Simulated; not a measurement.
# Charge state −1 of O_N in AlN (F-43m)

One charge state (−1) of a substitutional impurity in AlN (F-43m), run in a cell of 54 host atoms with 1 N taken out and 1 O put in.

Main program and level: unnamed code; plane-wave PAW DFT, r2SCAN; relaxation and single points of a defect supercell at fixed charge in a uniform background.

**1. Starting point**

The cell holds 54 atoms: 27 Al, 26 N and 1 O. Cell: a = 9.269 Å, b = 9.269 Å, c = 9.269 Å, α = 60.0°, β = 60.0°, γ = 60.0°. It derives from AlN (space group F-43m). Nearest the centre at fractional (0.417, 0.417, 0.417): O28 at 0.00 Å, Al29 at 1.89 Å, Al33 at 1.89 Å, Al45 at 1.89 Å, Al27 at 1.89 Å, N44 at 3.09 Å, N34 at 3.09 Å, N32 at 3.09 Å. The cell carries charge −1.

As a file:

```xyz
54
Lattice="0.0000 6.5542 6.5542 6.5542 0.0000 6.5542 6.5542 6.5542 0.0000" Properties=species:S:1:pos:R:3 pbc="T T T"
Al    0.0000    0.0000    0.0000
N     1.0924    1.0924    1.0924
Al    2.1847    2.1847    0.0000
N     3.2771    3.2771    1.0924
Al    4.3695    4.3695    0.0000
N     5.4618    5.4618    1.0924
Al    2.1847    0.0000    2.1847
N     3.2771    1.0924    3.2771
Al    4.3695    2.1847    2.1847
N     5.4618    3.2771    3.2771
Al    6.5542    4.3695    2.1847
N     7.6466    5.4618    3.2771
Al    4.3695    0.0000    4.3695
N     5.4618    1.0924    5.4618
Al    6.5542    2.1847    4.3695
N     7.6466    3.2771    5.4618
Al    8.7389    4.3695    4.3695
N     9.8313    5.4618    5.4618
Al    0.0000    2.1847    2.1847
N     1.0924    3.2771    3.2771
Al    2.1847    4.3695    2.1847
N     3.2771    5.4618    3.2771
Al    4.3695    6.5542    2.1847
N     5.4618    7.6466    3.2771
Al    2.1847    2.1847    4.3695
N     3.2771    3.2771    5.4618
Al    4.3695    4.3695    4.3695
O     5.4618    5.4618    5.4618
Al    6.5542    6.5542    4.3695
N     7.6466    7.6466    5.4618
Al    4.3695    2.1847    6.5542
N     5.4618    3.2771    7.6466
Al    6.5542    4.3695    6.5542
N     7.6466    5.4618    7.6466
Al    8.7389    6.5542    6.5542
N     9.8313    7.6466    7.6466
Al    0.0000    4.3695    4.3695
N     1.0924    5.4618    5.4618
Al    2.1847    6.5542    4.3695
N     3.2771    7.6466    5.4618
Al    4.3695    8.7389    4.3695
N     5.4618    9.8313    5.4618
Al    2.1847    4.3695    6.5542
N     3.2771    5.4618    7.6466
Al    4.3695    6.5542    6.5542
N     5.4618    7.6466    7.6466
Al    6.5542    8.7389    6.5542
N     7.6466    9.8313    7.6466
Al    4.3695    4.3695    8.7389
N     5.4618    5.4618    9.8313
Al    6.5542    6.5542    8.7389
N     7.6466    7.6466    9.8313
Al    8.7389    8.7389    8.7389
N     9.8313    9.8313    9.8313
```

Screening for the image-charge correction: ε∞ = 4.64, ε0 = 8.51, computed on the host (DFPT, PBEsol, on the r2SCAN cell), and a cell off the functional's own equilibrium shifts the ionic part.

The cell's shortest repeat is 9.3 Å.

**2. Relaxation, r2SCAN**

Each atom starts 0.05 Å or so off its site in a random direction: a symmetric start keeps its symmetry, and would miss off-centre moves and Jahn–Teller distortions. Forces are taken at one point at (¼, ¼, ¼). The cell holds 1 electron more than the neutral one, with a uniform background that keeps it neutral on the whole.

Contents of qm1.relax/input.yaml:

```yaml
crystal:
  lattice:
    - [0.0, 2.18472995, 2.18472995]
    - [2.18472995, 0.0, 2.18472995]
    - [2.18472995, 2.18472995, 0.0]
  atoms:
    - { symbol: Al, position: [0.0, 0.0, 0.0] }
    - { symbol: "N", position: [0.25, 0.25, 0.25] }
  supercell: [3, 3, 3]
  defects: [{ substitution: { at: 27, symbol: O } }]
total_charge: -1
basis:
  ecutwfc: 500
  xc_grid: 2
hamiltonian:
  xc: r2scan
  pseudopotentials: { kind: paw, paw: { folder: soft_1 } }
kpoints:
  mp_grid: { grid: [1, 1, 1], shift: [0.25, 0.25, 0.25] }
scf:
  occupations: { method: fixed }
  max_iter: 80
output:
  forces: true
  charged_corrections: { epsilon: 4.64, static_epsilon: 8.51 }
relax:
  f_tol: 0.02
  max_steps: 80
  random_displacement: { amplitude: 0.05, seed: 6786 }
checkpoint:
  write: "../qm1.relax.run"
  compress: false
  write_wavefunctions: true
  write_every: 100000
```

Started as:

```bash
$ dft run input.yaml --threads 4 --pin off --max-ram 7536MiB --backend cpu --events-out ev --progress --plain --runs-dir out
```

Numbers of over 12 decimals in the logs are rounded to 6 here.

What it wrote:

```text
[... repeated set-up lines and file paths are left out, and long positions are rounded to six places ...]
Engine: dft, aarch64-unknown-linux-gnu
Pseudopotentials: kind: paw
Pseudopotential: Al, paw, valence charge 3, recommended cutoff 500 eV (meta_gga), soft_1/Al.paw
Pseudopotential: N, paw, valence charge 5, recommended cutoff 500 eV (meta_gga), soft_1/N.paw
Pseudopotential: O, paw, valence charge 6, recommended cutoff 500 eV (meta_gga), soft_1/O.paw
Functional definition: r2SCAN
  parameter k0 = 0.174
  parameter k1 = 0.065
  parameter a1 = 4.9479
  exchange = r2scan_x(k0 = k0, k1 = k1, a1 = a1)
  correlation = r2scan_c
Crystal: 54 atoms, lattice volume = 563.102 Å³
Basis set: ecut = 500 eV, 14331 PW (Γ), exchange–correlation on 144×144×144 points (8 copies of the dense FFT grid, shifted against one another)
Bands: 163, of which v1, the nominal top of the filled ones, is band 109 counted from 1 (108 counted from 0)
Symmetry: 1 space group operations
k-points: 1
Non-local potential: Al, projectors of the file, l = 0: 2, l = 1: 2, l = 2: 1
Non-local potential: N, projectors of the file, l = 0: 2, l = 1: 2, l = 2: 1
Non-local potential: O, projectors of the file, l = 0: 2, l = 1: 2, l = 2: 1
PAW form: soft (Blöchl's): semilocal exchange-correlation on the pseudo side does not see the compensation charge
PAW frozen core: Al, regenerated for the run's functional (the file was generated under x = pbe(κ = 0.804, μ = 0.219515), c = pbe(β = 0.066725))
PAW frozen core: N, regenerated for the run's functional (the file was generated under x = pbe(κ = 0.804, μ = 0.219515), c = pbe(β = 0.066725))
PAW frozen core: O, regenerated for the run's functional (the file was generated under x = pbe(κ = 0.804, μ = 0.219515), c = pbe(β = 0.066725))
PAW one-centre angular grid: Al, 302 points (default); XC on 160 Gauss nodes
PAW one-centre angular grid: N, 302 points (default); XC on 160 Gauss nodes
PAW one-centre angular grid: O, 302 points (default); XC on 160 Gauss nodes
Initial density: superposition of atomic densities (chi_scale 0.1, normalization cell, long waves kept (reshape's long-wave potential 0.18 eV rms))
Initial wavefunctions: pseudopotential atomic-orbital guess
Functional: x = r2scan, c = r2scan; τ floored in thin density (d = 2e-4 eV/Å³)
SCF iter   1: F=—  HF=-25262.067025 eV  |F-HF|=—  |Δ(HF+E_count)|=         —  Δρ=1.33e-1  dr2=1.28e2  dr2_τ=1.45e1  ethr=3.10e-3  ⟨swp⟩=5.0  Hψ=528  notcnv=0  defer=51
preconditioner: auto → Resta (q_TF=auto, 2.329 Å⁻¹)  ε∞=3.3  [insulator: Δε(μ)=0.677 eV  Ē_g=15.313 eV  n_scr=112 (ndim 8)  ℏωp=23.1 eV  f_vac=0.000  ε∞_Penn≈3.3]
SCF iter   2: F=—  HF=-25231.501890 eV  |F-HF|=—  |Δ(HF+E_count)|=    3.06e1  Δρ=4.78e-2  dr2=8.53e0  dr2_τ=2.87e0  ethr=3.10e-3  ⟨swp⟩=4.0  Hψ=354  notcnv=0  defer=51
SCF iter   3: F=—  HF=-25233.627060 eV  |F-HF|=—  |Δ(HF+E_count)|=    2.13e0  Δρ=2.45e-2  dr2=2.19e0  dr2_τ=1.26e-1  ethr=3.10e-3  ⟨swp⟩=2.0  Hψ=283  notcnv=0  defer=51
SCF iter   4: F=—  HF=-25233.919015 eV  |F-HF|=—  |Δ(HF+E_count)|=   2.92e-1  Δρ=7.07e-3  dr2=2.15e-1  dr2_τ=3.24e-2  ethr=1.00e-3  ⟨swp⟩=3.0  Hψ=227  notcnv=0  defer=51
SCF iter   5: F=—  HF=-25233.877846 eV  |F-HF|=—  |Δ(HF+E_count)|=   4.12e-2  Δρ=1.38e-3  dr2=6.78e-3  dr2_τ=7.84e-4  ethr=9.87e-5  ⟨swp⟩=2.0  Hψ=224  notcnv=0  defer=52
SCF iter   6: F=—  HF=-25233.880659 eV  |F-HF|=—  |Δ(HF+E_count)|=   2.81e-3  Δρ=3.73e-4  dr2=9.89e-4  dr2_τ=5.01e-5  ethr=3.11e-6  ⟨swp⟩=2.0  Hψ=282  notcnv=0  defer=52
SCF iter   7: F=—  HF=-25233.881045 eV  |F-HF|=—  |Δ(HF+E_count)|=   3.86e-4  Δρ=1.36e-4  dr2=1.12e-4  dr2_τ=1.15e-5  ethr=4.54e-7  ⟨swp⟩=2.0  Hψ=197  notcnv=0  defer=52
SCF iter   8: F=—  HF=-25233.881068 eV  |F-HF|=—  |Δ(HF+E_count)|=   2.33e-5  Δρ=4.91e-5  dr2=1.43e-5  dr2_τ=1.71e-6  ethr=5.12e-8  ⟨swp⟩=2.0  Hψ=221  notcnv=0  defer=52
SCF iter   9: F=-25233.881073 eV  HF=-25233.881072 eV  |F-HF|=3.82e-7  |Δ(HF+E_count)|=   4.05e-6  Δρ=1.24e-5  dr2=1.30e-6  dr2_τ=5.91e-8  ethr=4.59e-9  ⟨swp⟩=4.0  Hψ=386  notcnv=0
SCF 1 converged in 9 iterations: F = -25233.881073 eV  dr2 = 1.30e-6
  greatest PAW one-centre occupation: 0.882 electrons in one spin orbital (limit 2), on the O atom at site 27 (counted from 0), in its partial waves of l = 0
relax step   1: F+E_penalty+E_count = -25233.88107263 eV  Δ(F+E_penalty+E_count) = +0.000e0 eV  max|allowed force component| = 1.504e0 eV/Å  Δτ_max = 0.0000 Å  (9 SCF iters, dr2 threshold 1.00e-5 eV, accepted)
[... the SCF cycles and remarks between the steps are left out from here to the last step ...]
relax step   2: F+E_penalty+E_count = -25234.73952559 eV  Δ(F+E_penalty+E_count) = -8.585e-1 eV  max|allowed force component| = 9.643e-1 eV/Å  Δτ_max = 0.0436 Å  (5 SCF iters, dr2 threshold 1.00e-4 eV, accepted)
relax step   3: F+E_penalty+E_count = -25235.14568930 eV  Δ(F+E_penalty+E_count) = -4.062e-1 eV  max|allowed force component| = 1.151e-1 eV/Å  Δτ_max = 0.0508 Å  (6 SCF iters, dr2 threshold 5.81e-5 eV, accepted)
relax step   4: F+E_penalty+E_count = -25235.12431062 eV  Δ(F+E_penalty+E_count) = +2.138e-2 eV  max|allowed force component| = 2.940e-1 eV/Å  Δτ_max = 0.0240 Å  (7 SCF iters, dr2 threshold 8.29e-7 eV, rejected (line search))
relax step   5: F+E_penalty+E_count = -25235.15140793 eV  Δ(F+E_penalty+E_count) = -5.719e-3 eV  max|allowed force component| = 3.452e-2 eV/Å  Δτ_max = 0.0072 Å  (7 SCF iters, accepted)
relax step   6: F+E_penalty+E_count = -25235.15179874 eV  Δ(F+E_penalty+E_count) = -3.908e-4 eV  max|allowed force component| = 2.491e-2 eV/Å  Δτ_max = 0.0028 Å  (6 SCF iters, accepted)
SCF iter   1: F=—  HF=-25235.152352 eV  |F-HF|=—  |Δ(HF+E_count)|=         —  Δρ=2.80e-4  dr2=6.53e-4  dr2_τ=1.93e-3  ethr=3.22e-6  ⟨swp⟩=4.0  Hψ=324  notcnv=0  defer=52
SCF iter   2: F=—  HF=-25235.152341 eV  |F-HF|=—  |Δ(HF+E_count)|=   1.10e-5  Δρ=1.42e-4  dr2=1.49e-4  dr2_τ=5.14e-6  ethr=2.99e-7  ⟨swp⟩=2.0  Hψ=280  notcnv=0  defer=49
SCF iter   3: F=—  HF=-25235.152376 eV  |F-HF|=—  |Δ(HF+E_count)|=   3.48e-5  Δρ=6.16e-5  dr2=3.17e-5  dr2_τ=2.60e-6  ethr=6.82e-8  ⟨swp⟩=2.0  Hψ=227  notcnv=0  defer=45
SCF iter   4: F=—  HF=-25235.152140 eV  |F-HF|=—  |Δ(HF+E_count)|=   2.36e-4  Δρ=1.62e-5  dr2=1.61e-6  dr2_τ=7.39e-8  ethr=1.45e-8  ⟨swp⟩=2.0  Hψ=227  notcnv=0  defer=45
SCF iter   5: F=—  HF=-25235.152141 eV  |F-HF|=—  |Δ(HF+E_count)|=   9.93e-7  Δρ=7.81e-6  dr2=2.62e-7  dr2_τ=3.05e-8  ethr=7.38e-10  ⟨swp⟩=2.0  Hψ=227  notcnv=0  defer=45
SCF iter   6: F=-25235.152141 eV  HF=-25235.152141 eV  |F-HF|=1.75e-8  |Δ(HF+E_count)|=   8.39e-8  Δρ=2.78e-6  dr2=3.47e-8  dr2_τ=5.14e-9  ethr=4.59e-11  ⟨swp⟩=4.0  Hψ=494  notcnv=0
SCF 7 converged in 6 iterations: F = -25235.152141 eV  dr2 = 3.47e-8
relax step   7: F+E_penalty+E_count = -25235.15214106 eV  Δ(F+E_penalty+E_count) = -3.423e-4 eV  max|allowed force component| = 8.799e-3 eV/Å  Δτ_max = 0.0062 Å  (6 SCF iters, accepted)
NSCF: frozen V_eff on 1 k-points
the band table was solved once a step of the walk had ended and its energy, with any forces and stress, was formed, with the checks that follow a solve (946 applications of the Hamiltonian). They found nothing against the state; [...]
iter 1 solved again at ethr=1.59e-11 eV; its pass at ethr=3.10e-3 eV (dr2=3.47e-8 eV) is discarded
SCF iter   1: F=—  HF=-25235.152141 eV  |F-HF|=—  |Δ(HF+E_count)|=         —  Δρ=2.78e-6  dr2=3.47e-8  dr2_τ=5.14e-9  ethr=1.59e-11  ⟨swp⟩=1.0  Hψ=455  notcnv=0
SCF iter   2: F=-25235.152141 eV  HF=-25235.152141 eV  |F-HF|=2.43e-9  |Δ(HF+E_count)|=   2.04e-9  Δρ=8.82e-7  dr2=3.73e-9  dr2_τ=8.20e-10  ethr=1.59e-11  ⟨swp⟩=3.0  Hψ=385  notcnv=0
SCF 8 converged in 2 iterations: F = -25235.152141 eV  dr2 = 3.73e-9
NSCF: frozen V_eff on 1 k-points
the band table was solved once a step of the walk had ended and its energy, with any forces and stress, was formed, with the checks that follow a solve (638 applications of the Hamiltonian). They found nothing against the state; [...]
SCF converged after 2 iterations
Free energy (F): -25235.152141 eV
Harris-Foulkes:  -25235.152141 eV  (|F-HF|=2.43e-9)
Internal energy: -25235.152141 eV  (E = F + TS)
E sigma→0 (E₀):  -25235.152141 eV
Fermi energy:    11.396126 eV
--- Per-component energies (eV) ---
  E_band       = 307.829034
  E_kinetic    = 4323.886945
  E_local      = -5854.315510  (includes V_loc(G=0)·N_el)
  E_nonlocal   = 1195.475269
  E_hartree    = 2187.397584
  E_xc         = -2620.975638
  E_vxc        = -3215.076541  (∫ρ·V_xc dr)
  E_paw        = -16370.721518  (= ΣΔE_a)
  E_vpaw       = -689.575626  (= ΣTr[D̂ρ^β])
  E_aug_tail   = -0.000011  (compensation charges beyond the density's cutoff)
  E_vtau       = 172.638769  (kinetic-family band-sum trace: ∫τ·v_τ [+ j·A + Jᵃ·Aᵃ] dr)
  E_ewald      = -8093.475717
  E_core_change = -2.423545  (= ΣΔE_core)
  E_smearing   = -0.000000  (= −TS)
  E_closure    = 0.000000  (closes the sum)
  E_deformation_potential = -17.178557  (in the stress; not in F)
  Σ components = -25235.152141   (vs F -25235.152141, Δ=0.00e0)
--- Forces (eV/Å), atoms counted from 1 ---
  atom   1  Al     0.00190472     0.00065876     0.00458556
  atom   2  N     -0.00146581    -0.00155307     0.00001773
  [... 13 atoms left out ...]
  atom  16  N     -0.00182818    -0.00109520     0.00215927
  [... 10 atoms left out ...]
  atom  27  Al     0.00198509     0.00382780    -0.00034258
  atom  28  O      0.00264769    -0.00331504    -0.00051530
  atom  29  Al    -0.00120486     0.00223832    -0.00349206
  atom  30  N      0.00123771    -0.00056599     0.00140591
  [... 1 atom left out ...]
  atom  32  N     -0.00292851    -0.00303874     0.00156058
  atom  33  Al    -0.00655673     0.00549450     0.00184681
  atom  34  N      0.00198293    -0.00071471    -0.00070926
  [... 10 atoms left out ...]
  atom  45  Al     0.00777291    -0.00308042     0.00088378
  atom  46  N     -0.00422035     0.00396711     0.00278748
  [... 8 atoms left out ...]
  max |Σ_I F_I| component: 2.07e-2 eV/Å
--- Charged-cell corrections in eV (Makov–Payne, q = -1.000 e, ε = 8.510) ---
  F (periodic)     = -25235.152141  (uncorrected; the corrections below are reported, never added to it)
  E_corr1          = +0.295917  (monopole, q²α_M/2εL)
  F Makov-Payne    = -25234.856224  (F + E_corr1; no measured alignment; for a localised charge, not one spread in a band: unchecked)
  no potential alignment in this run, which stands beside a crystal: run the host's input off dft write-host-input, and read the two finished runs by dft place-levels (neither reads a slab, a wire or a sheet, whose cell leaves a vacuum)
--- Band table (eV) ---
  k-point 0: bands = ["-13.0692", "-8.8603", "-8.1533", "-7.7994", [... 155 left out ...] "17.7674", "18.5353", "18.7471", "18.7481"]
--- Relaxed structure (7 steps of the walk, 6 accepted, 0 SCFs on fresh bases) ---
  F+E_penalty+E_count = -25235.15214106 eV   max|allowed force component| = 8.799e-3 eV/Å
  atoms:
    - { symbol: Al, position: [-0.002216, -0.002072, -0.000653] }
    - { symbol: N, position: [0.082324, 0.082430, 0.083818] }
    [... 13 atoms left out ...]
    - { symbol: N, position: [0.082522, 0.749663, 0.417799] }
    [... 10 atoms left out ...]
    - { symbol: Al, position: [0.329591, 0.329804, 0.331180] }
    - { symbol: O, position: [0.415713, 0.415558, 0.416851] }
    - { symbol: Al, position: [0.330576, 0.330910, 0.673393] }
    - { symbol: N, position: [0.415361, 0.415432, 0.752767] }
    [... 1 atom left out ...]
    - { symbol: N, position: [0.416251, 0.749535, 0.084318] }
    - { symbol: Al, position: [0.330395, 0.672136, 0.332296] }
    - { symbol: N, position: [0.415416, 0.751294, 0.416807] }
    [... 10 atoms left out ...]
    - { symbol: Al, position: [0.672075, 0.330567, 0.332164] }
    - { symbol: N, position: [0.751061, 0.415535, 0.416881] }
    [... 8 atoms left out ...]
```

It took 61 s on 4 threads of Arm Neoverse V1, shared host; peak memory 1.2 GiB.

Step by step:

| step | energy less that of the first step (eV) | largest force component (eV/Å) |
| --- | --- | --- |
| 1 | 0.0000 | 1.5044 |
| 2 | -0.8585 | 0.9643 |
| 3 | -1.2646 | 0.1151 |
| 4 | -1.2432 | 0.2940 |
| 5 | -1.2703 | 0.0345 |
| 6 | -1.2707 | 0.0249 |
| 7 | -1.2711 | 0.0088 |

Relaxation step 4 was tried and not accepted.

The atoms that moved most (Å, from the sites as typed, ahead of the random displacement, the mean shift of all atoms taken out):

| atom | dx | dy | dz | length |
| --- | --- | --- | --- | --- |
| Al27 | -0.039 | -0.040 | -0.040 | 0.068 |
| Al45 | -0.028 | 0.027 | 0.025 | 0.046 |
| Al33 | 0.027 | -0.027 | 0.025 | 0.046 |
| Al29 | 0.026 | 0.025 | -0.026 | 0.044 |
| Al1 | -0.020 | -0.020 | -0.020 | 0.035 |
| Al13 | 0.014 | -0.022 | 0.014 | 0.030 |
| Al5 | 0.014 | 0.014 | -0.022 | 0.030 |
| Al37 | -0.022 | 0.014 | 0.014 | 0.029 |

The largest force component ends at 0.0088 eV/Å, within the tolerance of 0.02 eV/Å. The energy fell by 1.27 eV, counted from the randomly displaced start.

Neighbours of O28 at the end:

| atom | distance (Å) |
| --- | --- |
| Al45 | 1.940 |
| Al29 | 1.942 |
| Al33 | 1.942 |
| Al27 | 1.949 |
| N26 | 3.085 |
| N22 | 3.085 |
| N10 | 3.087 |
| N44 | 3.087 |
| N32 | 3.089 |
| N40 | 3.089 |
| N24 | 3.090 |
| N16 | 3.093 |
| N12 | 3.093 |
| N46 | 3.108 |
| N34 | 3.110 |
| N30 | 3.111 |

(Continued in part 2 of 2.)

[Logs are printed without paths, hosts, clocks, repeated set-up lines and the standing remarks that a program may print on its own settings, such as how far it seeks lower states.]

[Hosts, paths, dates, database ids (printed as entryN), source tags and the programs' standing remarks are cut or masked in the printed files.]

[A defect's name tells the site on which it was built; relaxed atoms can leave that site.]

[For some hosts the program warned that the k-mesh of the response run may be too coarse for force constants and the static dielectric constant; such warnings are not shown here.]
